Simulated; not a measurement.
# Collinear magnetic orders of SrFeO3, part 2 of 2

A self-consistent run ends on one state, which hangs on the start. Several orders of SrFeO3 are therefore started and their energies compared.

Plane-wave spin-polarised DFT; first run at PBE with U = 4.5 eV on Fe d; each input names its own settings.

So far, largest site moment (μB): step 2 (start 1: ferro +) 3.43; step 3 (start 2: antiferro q=(1/2,1/2,1/2) +−) 3.30.

### Step 4. Run 3 (antiferro q=(0,1/2,1/2) +−)

Level of this step: PBE with U = 4.5 eV on Fe d; plane-wave spin-polarised DFT, collinear, default PAW files, self-consistent single point.

A self-consistent run from these starting moments shows which magnetic state they lead to.

The shells start from the occupation matrices of the lowest run so far, in the hope that the orders share one orbital state.

This order needs a doubled cell of 10 atoms.

This run holds the same structure in another cell (a 7.658 → 3.829 Å, b 5.415 → 7.658 Å, α 60.0 → 45.0°, β 45.0 → 90.0°, γ 45.0 → 90.0°).

input.yaml reads:

```yaml
crystal:
  lattice:
    - [3.8288137933, 0.0, 0.0]
    - [0.0, 7.6576275866, 0.0]
    - [0.0, 3.8288137933, 3.8288137933]
  atoms:
    - { symbol: Sr, position: [0.0, 0.0, 0.0] }
    - { symbol: Sr, position: [0.0, 0.5, 0.0] }
    - { symbol: Fe, position: [0.5, 0.0, 0.5], spin: 4.0 }
    - { symbol: Fe, position: [0.5, 0.5, 0.5], spin: -4.0 }
    - { symbol: O, position: [0.0, 0.0, 0.5] }
    - { symbol: O, position: [0.0, 0.5, 0.5] }
    - { symbol: O, position: [0.5, 0.75, 0.5] }
    - { symbol: O, position: [0.5, 0.25, 0.5] }
    - { symbol: O, position: [0.5, 0.25, 0.0] }
    - { symbol: O, position: [0.5, 0.75, 0.0] }
magnetization:
  spin_polarized: true
kpoints:
  mp_grid: { grid: [8, 4, 8] }
hamiltonian:
  xc: pbe
  hubbard:
    occupation_matrices:
      a1_more:
        matrix:
          - [0.8771, 0.0, 0.0, 0.0, 0.0]
          - [0.0, 0.9971, 0.0, 0.0, 0.0]
          - [0.0, 0.0, 0.9971, 0.0, 0.0]
          - [0.0, 0.0, 0.0, 0.8771, 0.0]
          - [0.0, 0.0, 0.0, 0.0, 0.9971]
      a1_less:
        matrix:
          - [0.2988, 0.0, 0.0, 0.0, 0.0]
          - [0.0, 0.1746, 0.0, 0.0, 0.0]
          - [0.0, 0.0, 0.1746, 0.0, 0.0]
          - [0.0, 0.0, 0.0, 0.2988, 0.0]
          - [0.0, 0.0, 0.0, 0.0, 0.1746]
    sites:
      - { site: 2, l: d, u_eff: 4.5, starting_ns: [{ spin: up, occupation_matrix: a1_more }, { spin: down, occupation_matrix: a1_less }] }
      - { site: 3, l: d, u_eff: 4.5, starting_ns: [{ spin: up, occupation_matrix: a1_less }, { spin: down, occupation_matrix: a1_more }] }
scf:
  occupations: { method: fermi_dirac, width: 0.02 }
  lower_state_search: "off"
checkpoint:
  write: ground.run
  compress: false
  write_wavefunctions: false
  write_every: 100000
```

Launch:

```bash
$ dft run input.yaml --threads 4 --pin off --max-ram 8192MiB --backend cpu --events-out ev --progress --plain --runs-dir out
```

Numbers of over 12 decimals in the logs are rounded to 6 here.

The program printed:

```text
[...]
Crystal: 10 atoms, lattice volume = 112.259 Å³
Basis set: ecut = 420 eV, 2137 PW (Γ)
Bands: 58, of which v1, the nominal top of the filled ones, is band 44 counted from 1 (43 counted from 0)
Symmetry: 16 space group operations
[...]
k-points: 45 of 256
[...]
Starting moments: Σ|m| = 8 μB on 2 of 10 sites
[...]
Free energy (F): -19453.012133 eV
[...]
Internal energy: -19453.008988 eV  (E = F + TS)
E sigma→0 (E₀):  -19453.010560 eV
Entropy (-TS):   -0.003145 eV (-0.314 meV/atom)
Fermi energy:    10.617271 eV
[...]
--- Specified on-site occupations, and those of the state reported ---
  electrons in the specified blocks: 11.7338 specified, 11.8115 found
[...]
Occupation matrices written to <dir>
[key lines of the parts left out:]
SCF converged after 17 iterations
Magnetization: 0.0000 μB (44.0000 up, 44.0000 down)
```

Elapsed: 7.2 s, on 4 threads of Arm Neoverse V2, shared host; peak memory 0.79 GiB; 28 s of CPU time.

Site moment by atom:

| atom | site moment (μB) |
| --- | --- |
| Sr1 | 0.00 |
| Sr2 | 0.00 |
| Fe3 | 3.34 |
| Fe4 | -3.34 |
| O5 | 0.03 |
| O6 | -0.03 |
| O7 | 0.00 |
| O8 | 0.00 |
| O9 | 0.00 |
| O10 | 0.00 |

The run ends antiferromagnetic, with moments up to 3.34 μB, 36.4 meV an atom above the first run in free energy.

### Step 5. Run 4 (antiferro q=(0,0,1/2) +−)

The density is converged from the given moments; the state reached depends on that start.

To compare like with like, the orbital state of the lowest run so far is carried over.

The cell is doubled to 10 atoms to hold this order.

This run holds the same structure in another cell (b 7.658 → 3.829 Å, c 5.415 → 7.658 Å, α 45.0 → 90.0°).

input.yaml, the sections that differ from step 4:

```yaml
crystal:
  lattice:
    - [3.8288137933, 0.0, 0.0]
    - [0.0, 3.8288137933, 0.0]
    - [0.0, 0.0, 7.6576275866]
  atoms:
    - { symbol: Sr, position: [0.0, 0.0, 0.0] }
    - { symbol: Sr, position: [0.0, 0.0, 0.5] }
    - { symbol: Fe, position: [0.5, 0.5, 0.25], spin: 4.0 }
    - { symbol: Fe, position: [0.5, 0.5, 0.75], spin: -4.0 }
    - { symbol: O, position: [0.0, 0.5, 0.25] }
    - { symbol: O, position: [0.0, 0.5, 0.75] }
    - { symbol: O, position: [0.5, 0.0, 0.25] }
    - { symbol: O, position: [0.5, 0.0, 0.75] }
    - { symbol: O, position: [0.5, 0.5, 0.0] }
    - { symbol: O, position: [0.5, 0.5, 0.5] }
kpoints:
  mp_grid: { grid: [8, 8, 4] }
# magnetization, hamiltonian, scf, checkpoint: as in step 4
```

The program printed:

```text
[...]
Crystal: 10 atoms, lattice volume = 112.259 Å³
Basis set: ecut = 420 eV, 2153 PW (Γ)
Bands: 58, of which v1, the nominal top of the filled ones, is band 44 counted from 1 (43 counted from 0)
Symmetry: 16 space group operations
[...]
k-points: 45 of 256
[...]
Starting moments: Σ|m| = 8 μB on 2 of 10 sites
[...]
Free energy (F): -19453.203347 eV
[...]
Internal energy: -19453.200206 eV  (E = F + TS)
E sigma→0 (E₀):  -19453.201776 eV
Entropy (-TS):   -0.003142 eV (-0.314 meV/atom)
Fermi energy:    10.729893 eV
[...]
--- Specified on-site occupations, and those of the state reported ---
  electrons in the specified blocks: 11.7338 specified, 11.7764 found
[...]
Occupation matrices written to <dir>
[key lines of the parts left out:]
SCF converged after 15 iterations
Magnetization: 0.0000 μB (44.0000 up, 44.0000 down)
```

Wall time 6.5 s (4 threads); peak memory 0.77 GiB; 25 s of CPU time.

The run ends antiferromagnetic, with moments up to 3.37 μB, 17.3 meV an atom above the first run in free energy.

### Step 6. The states side by side

Lowest of the starts tried; no proof of the ground state. Ranking, by row:

| typed order | final state | order kept | energy over the lowest (meV an atom) | energy (meV a magnetic atom) | largest moment (μB) | net moment (μB a cell) | atoms |
| --- | --- | --- | --- | --- | --- | --- | --- |
| ferro + | ferromagnetic | yes | 0 | 0 | 3.43 | 4 | 5 |
| antiferro q=(0,0,1/2) +- | antiferromagnetic | yes | 17.33 | 86.63 | 3.373 | 0 | 10 |
| antiferro q=(0,1/2,1/2) +- | antiferromagnetic | yes | 36.45 | 182.2 | 3.335 | 0 | 10 |
| antiferro q=(1/2,1/2,1/2) +- | antiferromagnetic | yes | 69.64 | 348.2 | 3.301 | 0 | 10 |

### Step 7. Check by the couplings

Couplings from a run on the lowest state (constrained moments), the nearest shells, then any above a tenth of the largest J:

| pair | distance (Å) | mean J (meV) | range within the shell (meV) |
| --- | --- | --- | --- |
| Fe–Fe | 3.83 | 20.6 | 0 |
| Fe–Fe | 5.41 | -1.62 | 0 |
| Fe–Fe | 6.63 | 0.0794 | 0 |
| Fe–Fe | 7.66 | 2.73 | 0 |
| Fe–Fe | 8.56 | -0.194 | 0 |
| Fe–Fe | 9.38 | 0.0130 | 0 |

With E = −Σ J e·e over ordered pairs, summed pair by pair out to 10.83 Å, the orders cost (meV a magnetic atom):

| typed order | self-consistent | from the couplings |
| --- | --- | --- |
| ferro + | 0.0 | 0.0 |
| antiferro q=(0,0,1/2) +- | 86.6 | 55.0 |
| antiferro q=(0,1/2,1/2) +- | 182.2 | 133.0 |
| antiferro q=(1/2,1/2,1/2) +- | 348.2 | 239.0 |

### Step 8. Results

```yaml
lowest_state_found: ferromagnetic (typed ferro +)
largest_site_moment_in_that_state: 3.43 μB
net_moment_a_cell_in_that_state: 4 μB
next_state: antiferromagnetic, 86.6 meV a magnetic atom higher
```

**Reading.** Of the runs that finished, the ferromagnetic state from the start «ferro +» lies lowest, with moments up to 3.43 μB, 87 meV a magnetic atom below the next, an antiferromagnetic state. The moments on Fe change by no more than 4 % between the orders, so they keep their size. The couplings rank the orders as the self-consistent runs do; the largest miss is 109 meV, on an order at 348 meV.

**Limits.** Only free energies at a smearing of 0.02 eV are compared; with states at the Fermi level the differences shift at zero width. Only 4 distinct end states were reached, which is no proof of the ground state: further patterns and wavevectors are not in the ranking. Computed site moments are spin alone, inside a sphere; measured ones hold the orbital part as well. The cell is a computed entry of a database, at its computed volume; whether it is the phase that this substance takes at low temperature was not checked, so the results belong to this structure alone.

Calculation against experiment:

```
        quantity  measured  PBE with U = 4.5 eV on Fe d
moment (Fe) (μB)      2.96               3.43 (+15.9 %)
```

Measured values from arxiv:1207.0921 (2012).

How well it matches: The moment is off by +15.9 %. No cell relaxation is part of this session.

[Logs and program files are shortened in this print: banners, set-up blocks, solver, clock and traceback lines can be left out without a mark of their own.]

[Logs are printed without paths, hosts, clocks, repeated set-up lines and the standing remarks that a program may print on its own settings, such as how far it seeks lower states.]

[Hosts, paths, dates, database ids (printed as entryN), source tags and the programs' standing remarks are cut or masked in the printed files.]

[Where a cell is said to come from a database of computed structures, the database is the Materials Project.]
